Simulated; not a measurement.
# Cd_Se in CdSe (P6_3mc), charge −1

One charge state (−1) of a antisite in CdSe (P6_3mc), run in a cell of 72 host atoms with 1 Se taken out and 1 Cd put in.

Method: plane-wave PAW DFT, r2SCAN; relaxation and single points of a defect supercell at fixed charge in a uniform background.

## Step 1: Set-up

The cell holds 72 atoms: 37 Cd and 35 Se. Cell: a = 13.023 Å, b = 13.023 Å, c = 14.159 Å, α = 90.0°, β = 90.0°, γ = 120.0°. It derives from CdSe (space group P6_3mc). Nearest the centre at fractional (0.556, 0.444, 0.438): Cd36 at 0.00 Å, Cd29 at 2.66 Å, Cd61 at 2.66 Å, Cd37 at 2.66 Å, Cd34 at 2.66 Å, Se31 at 4.34 Å, Se63 at 4.34 Å, Se27 at 4.34 Å. The cell carries charge −1.

Structure file:

```xyz
72
Lattice="13.0227 0.0000 0.0000 -6.5113 11.2780 0.0000 0.0000 0.0000 14.1593" Properties=species:S:1:pos:R:3 pbc="T T T"
Cd    0.0000    2.5062    0.0004
Cd    2.1704    1.2531    3.5402
Se    0.0000    2.5062    2.6615
Se    2.1704    1.2531    6.2014
Cd    0.0000    2.5062    7.0801
Cd    2.1704    1.2531   10.6199
Se    0.0000    2.5062    9.7412
Se    2.1704    1.2531   13.2810
Cd   -2.1704    6.2655    0.0004
Cd    0.0000    5.0124    3.5402
Se   -2.1704    6.2655    2.6615
Se    0.0000    5.0124    6.2014
Cd   -2.1704    6.2655    7.0801
Cd    0.0000    5.0124   10.6199
Se   -2.1704    6.2655    9.7412
Se    0.0000    5.0124   13.2810
Cd   -4.3409   10.0249    0.0004
Cd   -2.1704    8.7718    3.5402
Se   -4.3409   10.0249    2.6615
Se   -2.1704    8.7718    6.2014
Cd   -4.3409   10.0249    7.0801
Cd   -2.1704    8.7718   10.6199
Se   -4.3409   10.0249    9.7412
Se   -2.1704    8.7718   13.2810
Cd    4.3409    2.5062    0.0004
Cd    6.5113    1.2531    3.5402
Se    4.3409    2.5062    2.6615
Se    6.5113    1.2531    6.2014
Cd    4.3409    2.5062    7.0801
Cd    6.5113    1.2531   10.6199
Se    4.3409    2.5062    9.7412
Se    6.5113    1.2531   13.2810
Cd    2.1704    6.2655    0.0004
Cd    4.3409    5.0124    3.5402
Se    2.1704    6.2655    2.6615
Cd    4.3409    5.0124    6.2014
Cd    2.1704    6.2655    7.0801
Cd    4.3409    5.0124   10.6199
Se    2.1704    6.2655    9.7412
Se    4.3409    5.0124   13.2810
Cd    0.0000   10.0249    0.0004
Cd    2.1704    8.7718    3.5402
Se    0.0000   10.0249    2.6615
Se    2.1704    8.7718    6.2014
Cd    0.0000   10.0249    7.0801
Cd    2.1704    8.7718   10.6199
Se    0.0000   10.0249    9.7412
Se    2.1704    8.7718   13.2810
Cd    8.6818    2.5062    0.0004
Cd   10.8522    1.2531    3.5402
Se    8.6818    2.5062    2.6615
Se   10.8522    1.2531    6.2014
Cd    8.6818    2.5062    7.0801
Cd   10.8522    1.2531   10.6199
Se    8.6818    2.5062    9.7412
Se   10.8522    1.2531   13.2810
Cd    6.5113    6.2655    0.0004
Cd    8.6818    5.0124    3.5402
Se    6.5113    6.2655    2.6615
Se    8.6818    5.0124    6.2014
Cd    6.5113    6.2655    7.0801
Cd    8.6818    5.0124   10.6199
Se    6.5113    6.2655    9.7412
Se    8.6818    5.0124   13.2810
Cd    4.3409   10.0249    0.0004
Cd    6.5113    8.7718    3.5402
Se    4.3409   10.0249    2.6615
Se    6.5113    8.7718    6.2014
Cd    4.3409   10.0249    7.0801
Cd    6.5113    8.7718   10.6199
Se    4.3409   10.0249    9.7412
Se    6.5113    8.7718   13.2810
```

The host's dielectric constants go in as inputs: (8.02, 8.02, 8.09) for the electrons alone, (11.43, 11.43, 12.09) with the ions, computed on the host (DFPT, PBEsol, on the r2SCAN cell), and a cell off the functional's own equilibrium shifts the ionic part.

The cell's shortest repeat is 13.0 Å.

The run is spin-polarised, with the moment locked to 1 μB.

## Step 2: Relaxation, r2SCAN

Each atom starts 0.05 Å or so off its site in a random direction: a symmetric start keeps its symmetry, and would miss off-centre moves and Jahn–Teller distortions. Forces are taken at one point at (¼, ¼, ¼). The cell holds 1 electron more than the neutral one, with a uniform background that keeps it neutral on the whole. The electron count is odd, so at least one spin is unpaired; this run locks the moment at 1 μB.

Input file qm1_M1.relax/input.yaml:

```yaml
crystal:
  lattice:
    - [4.34089839, 0.0, 0.0]
    - [-2.17044919, 3.75932828, 0.0]
    - [0.0, 0.0, 7.07966347]
  atoms:
    - { symbol: Cd, position: [0.33333333, 0.66666667, 5.722e-05] }
    - { symbol: Cd, position: [0.66666667, 0.33333333, 0.50005722] }
    - { symbol: Se, position: [0.33333333, 0.66666667, 0.37594278] }
    - { symbol: Se, position: [0.66666667, 0.33333333, 0.87594278] }
  supercell: [3, 3, 2]
  defects: [{ substitution: { at: 35, symbol: Cd } }]
total_charge: -1
basis:
  ecutwfc: 500
  xc_grid: 2
hamiltonian:
  xc: r2scan
  pseudopotentials: { kind: paw, paw: { folder: soft_1 } }
kpoints:
  mp_grid: { grid: [1, 1, 1], shift: [0.25, 0.25, 0.25] }
magnetization:
  spin_polarized: true
  initial_magnetization: 1
  spin_locking: { lock_magnetization: hard }
scf:
  occupations: { method: fixed }
  max_iter: 100
output:
  forces: true
  charged_corrections:
    epsilon: [8.02, 8.02, 8.09]
    static_epsilon: [11.43, 11.43, 12.09]
relax:
  f_tol: 0.02
  max_steps: 80
  random_displacement: { amplitude: 0.05, seed: 305 }
checkpoint:
  write: "../qm1_M1.relax.run"
  compress: false
  write_wavefunctions: true
  write_every: 100000
```

Command:

```bash
$ dft run input.yaml --threads 32 --pin off --max-ram 56524MiB --backend cuda --events-out ev --progress --plain --runs-dir out --max-vram 78GiB
```

Output:

```text
[... repeated set-up lines and file paths are left out, and long positions are rounded to six places ...]
Warning: This run holds its total moment fixed (magnetization.spin_locking.lock_magnetization: hard) and mixes its density by anderson or broyden (scf.mixing.algorithm, typed or taken by auto). Slabs  [...]
Engine: dft, aarch64-unknown-linux-gnu
[...]
Pseudopotential: Cd, paw, valence charge 20, recommended cutoff 500 eV (meta_gga), soft_1/Cd.paw
Pseudopotential: Se, paw, valence charge 16, recommended cutoff 500 eV (meta_gga), soft_1/Se.paw
Functional definition: r2SCAN
[...]
Crystal: 72 atoms, lattice volume = 2079.577 Å³
Basis set: ecut = 500 eV, 52785 PW (Γ), exchange–correlation on 192×192×216 points (8 copies of the dense FFT grid, shifted against one another)
Bands: 782, of which v1, the nominal top of the filled ones, is band 651 counted from 1 (650 counted from 0)
[...]
relax step   1: F+E_penalty+E_count = -497702.54473926 eV  Δ(F+E_penalty+E_count) = +0.000e0 eV  max|allowed force component| = 5.913e-1 eV/Å  Δτ_max = 0.0000 Å  (21 SCF iters, dr2 threshold 1.00e-5 e [...]
[... the SCF cycles and remarks between the steps are left out from here to the last step ...]
relax step   7: F+E_penalty+E_count = -497703.53064058 eV  Δ(F+E_penalty+E_count) = -3.019e-2 eV  max|allowed force component| = 1.880e-1 eV/Å  Δτ_max = 0.1926 Å  (9 SCF iters, dr2 threshold 8.09e-6 e [...]
relax step  10: F+E_penalty+E_count = -497703.59103643 eV  Δ(F+E_penalty+E_count) = -1.779e-2 eV  max|allowed force component| = 5.642e-2 eV/Å  Δτ_max = 0.0973 Å  (13 SCF iters, accepted)
[...]
SCF 12 converged in 9 iterations: F = -497703.597576 eV  dr2 = 3.76e-7
[...]
relax step  13: F+E_penalty+E_count = -497703.59870340 eV  Δ(F+E_penalty+E_count) = -1.127e-3 eV  max|allowed force component| = 7.714e-3 eV/Å  Δτ_max = 0.0306 Å  (9 SCF iters, accepted)
[...]
```

Elapsed: 44 s, on 1 × NVIDIA GB200 with 32 threads of Arm Neoverse V2, shared host; peak memory 6.6 GiB; 1.9 min of CPU time.

Relaxation path:

```tsv
step	energy less that of the first step (eV)	largest force component (eV/Å)
1	0.0000	0.5913
2	-0.4253	0.5161
3	-0.7042	0.2597
4	-0.8168	0.2788
5	-0.8936	0.2022
6	-0.9557	0.1349
7	-0.9859	0.1880
8	-1.0285	0.1288
9	-1.0187	0.2139
10	-1.0463	0.0564
11	-1.0506	0.0533
12	-1.0528	0.0316
13	-1.0540	0.0077
```

Relaxation step 9 was tried and not accepted.

The atoms that moved most (Å, from the sites as typed, ahead of the random displacement, the mean shift of all atoms taken out):

```tsv
atom	dx	dy	dz	length
Cd61	-1.052	0.438	0.267	1.170
Cd37	0.416	0.276	0.249	0.558
Cd36	-0.177	-0.341	-0.299	0.487
Se12	0.290	0.163	0.092	0.345
Cd34	0.124	-0.065	-0.294	0.325
Se60	-0.204	0.193	0.091	0.295
Cd69	-0.016	0.225	-0.082	0.240
Cd29	-0.101	-0.208	0.054	0.238
```

The largest force component ends at 0.0077 eV/Å, within the tolerance of 0.02 eV/Å. The energy fell by 1.05 eV, counted from the randomly displaced start.

Neighbours of Cd36 at the end:

```tsv
atom	distance (Å)
Cd29	2.675
Cd34	2.687
Cd61	2.810
Cd37	2.832
Se12	3.926
Se27	4.101
Se4	4.170
Se35	4.179
Se28	4.183
```

## Step 3: Levels and charges at this geometry

The relaxed structure is kept and the sampling changed to a 2×2×2 shifted mesh. This run also reports how far each state near the gap is spread, and the spin density at the nuclei.

The sampling is now a 2×2×2 shifted mesh.

Input file qm1_M1.point/input.yaml:

```yaml
crystal:
  checkpoint: "../qm1_M1.relax.run"
  host: checkpoint
total_charge: -1
basis:
  ecutwfc: 500
  xc_grid: 2
hamiltonian:
  xc: r2scan
  pseudopotentials: { kind: paw, paw: { folder: soft_1 } }
kpoints:
  mp_grid: { grid: [2, 2, 2], shift: [0.5, 0.5, 0.5] }
magnetization:
  spin_polarized: true
  initial_magnetization: 1
  spin_locking: { lock_magnetization: hard }
scf:
  occupations: { method: fermi_dirac, width: 0.01 }
  max_iter: 100
output:
  forces: true
  eigenvalues: true
  charged_corrections:
    epsilon: [8.02, 8.02, 8.09]
    static_epsilon: [11.43, 11.43, 12.09]
    defect_position: [0.555556, 0.444444, 0.437971]
  eigenstates: { localisation: true }
  populations: true
  efg: {}
checkpoint:
  read: "../qm1_M1.relax.run"
  write: "../qm1_M1.point.run"
  compress: false
  write_wavefunctions: false
  write_every: 100000
```

Output:

```text
[...]
crystal.checkpoint: the structure is that of <dir>, a `relax` run, at its step 13: its result, under r2scan at a charge of -1 e; 72 atoms read, 0 with a starting moment; crystal.structure_sha256 for t [...]
Cd: output.efg is read without spin–orbit coupling, which moves field gradients at and beside such atoms by some per cent and up to a factor of two; PAW files take it under magnetization.noncollinear  [...]
[...]
Crystal: 72 atoms, lattice volume = 2079.577 Å³
Basis set: ecut = 500 eV, 52785 PW (Γ), exchange–correlation on 192×192×216 points (8 copies of the dense FFT grid, shifted against one another)
[...]
k-points: 4 of 8 (time reversal used)
[...]
SCF iter   1: F=—  HF=-497702.613471 eV  |F-HF|=—  |Δ(HF+E_count)|=         —  Δρ=4.40e-4 (↑4.40e-4 ↓4.20e-4)  dr2=2.93e-2  dr2_τ=7.64e-5  dr2_m=4.55e-4  M=1.000 μB ∫|m|=1.124 μB  β_m=1.20  ethr=2.38e [...]
[...]
SCF 1 converged in 11 iterations: F = -497702.641141 eV  dr2 = 3.35e-8
[...]
SCF converged after 11 iterations
[...]
--- Löwdin populations: 72 sites ---
[...]
spilling = 0.005481 (of n_electrons = 1301.000000)
[...]
```

It took 24 s on 1 × NVIDIA GB200 with 32 threads; peak memory 8.6 GiB.

Under r2SCAN at a 2×2×2 shifted mesh the largest force component on this structure is 0.08 eV/Å.

From eigenstates.tsv, first k-point; energies on the run's zero. The participation number counts the atoms that a state is spread over, of 72; bands count from 0.

```tsv
spin	band	energy (eV)	occupation	participation	largest share on	share
down	644	6.233	1.00	46.5	Se28	0.04
down	645	6.269	1.00	42.2	Se60	0.04
down	646	6.295	1.00	36.6	Se60	0.09
down	647	6.386	1.00	47.8	Se60	0.04
down	648	6.439	1.00	47.0	Se60	0.04
down	649	7.674	1.00	11.4	Cd36	0.20
down	650	8.676	0.00	10.7	Cd36	0.20
down	651	8.971	0.00	30.3	Cd36	0.11
down	652	9.202	0.00	46.3	Cd36	0.07
down	653	9.690	0.00	64.3	Cd62	0.03
down	654	9.723	0.00	56.6	Cd36	0.05
up	645	6.261	1.00	41.8	Se60	0.05
up	646	6.285	1.00	36.3	Se60	0.09
up	647	6.377	1.00	47.3	Se60	0.04
up	648	6.429	1.00	46.8	Se60	0.04
up	649	7.552	1.00	11.9	Cd36	0.18
up	650	8.164	1.00	8.8	Cd36	0.23
up	651	8.925	0.00	24.2	Cd36	0.12
up	652	9.178	0.00	51.3	Cd36	0.06
up	653	9.661	0.00	65.0	Cd38	0.03
up	654	9.707	0.00	57.0	Cd36	0.05
up	655	9.854	0.00	59.9	Cd49	0.03
```

Under r2SCAN at the first k-point of a 2×2×2 shifted mesh, the highest filled state is spin up, spread over 9 of 72 atoms, and the lowest empty one, 0.51 eV above it, is spin down, spread over 11 of 72 atoms.

The largest moments in the atoms' spheres: Cd29 0.07, Cd36 0.06, Cd34 0.06, Se31 0.03, Se4 0.03, Se59 0.03 μB.

Contact couplings A = (2/3) μ0 ge μB gN μN ρs / (2S h), for each element's most abundant magnetic isotope:

```tsv
atom	isotope	distance from the centre (Å)	contact spin density (e/Å³)	A (MHz)
Cd29	111Cd	2.87	12.8	-1803.1
Cd34	111Cd	2.96	10.4	-1470.7
Cd36	111Cd	0.49	-1.82	256.5
Se31	77Se	4.43	1.53	194.1
Se35	77Se	4.39	1.30	164.5
Se59	77Se	4.50	1.06	134.1
Se4	77Se	4.55	0.874	110.9
Cd33	111Cd	6.77	0.723	-102.1
Se28	77Se	4.37	0.680	86.4
Cd57	111Cd	6.79	0.544	-76.7
```

From the caveats of place-levels on the r2SCAN run of this state at a 2×2×2 shifted mesh, each cut to its opening words:

- charge −1 (1 μB): a band-filling correction moves a carrier to the host's band edge, which changes its energy by -0.533 eV
- charge −1 (1 μB): flagged: stability check not made

## Step 4: Summary of results

```
charge                                                                 : −1
total moment                                                           : 1.00 μB, locked in the input
energy gained in the first finished relaxation of this state as set up : 1.05 eV, from the randomly displaced start
largest displacement from the ideal sites                              : 1.17 Å
neighbours of Cd36                                                     : Cd 2.67, Cd 2.69, Cd 2.81, Cd 2.83, Se 3.93, Se 4.10 Å
move of Cd36 off its site                                              : 0.49 Å
highest filled state at the first k-point                              : spin up, spread over 9 of 72 atoms
lowest empty state at the first k-point                                : 0.51 eV above it, spin down, spread over 11 of 72 atoms
```

What this shows: At charge −1 the cell relaxes by 1.05 eV from its start (a figure that depends in part on that start) in its first finished relaxation; after the last one (r2SCAN) atoms stand up to 1.17 Å from the ideal sites; at the first k-point the highest filled state is spread over 9 of 72 atoms and the lowest empty one lies 0.51 eV above it. place-levels (r2SCAN) holds charge −1 at 1 μB, and puts (0/−1) at 1.37 eV (with band filling) and (−1/−2) at 1.57 eV (with band filling) above the valence top, with a gap of 1.10 eV. The energy fell by 1.054 eV from the randomly displaced start; against the sites as typed, Cd61 ends farthest off, by 1.17 Å, once the mean shift is taken out. Against a neutral run at the same places, place-levels reads the difference in charge as narrow (1.62 Å where it is widest against the cell, wide from 1.95 Å); the carrier so read can be that of either run. Under r2SCAN at a 2×2×2 shifted mesh, the place-levels run that reads this state adds a band-filling term of -0.53 eV, which it does where it finds carriers beyond a band edge of the host. What this leaves open: r2SCAN makes the gap too small and tends to spread out bound carriers; spin–orbit coupling, which can matter with heavy atoms, is left out.

[Logs are printed without paths, hosts, clocks, repeated set-up lines and the standing remarks that a program may print on its own settings, such as how far it seeks lower states.]

[Hosts, paths, dates, database ids (printed as entryN), source tags and the programs' standing remarks are cut or masked in the printed files.]

[A defect's name tells the site on which it was built; relaxed atoms can leave that site.]

[For some hosts the program warned that the k-mesh of the response run may be too coarse for force constants and the static dielectric constant; such warnings are not shown here.]
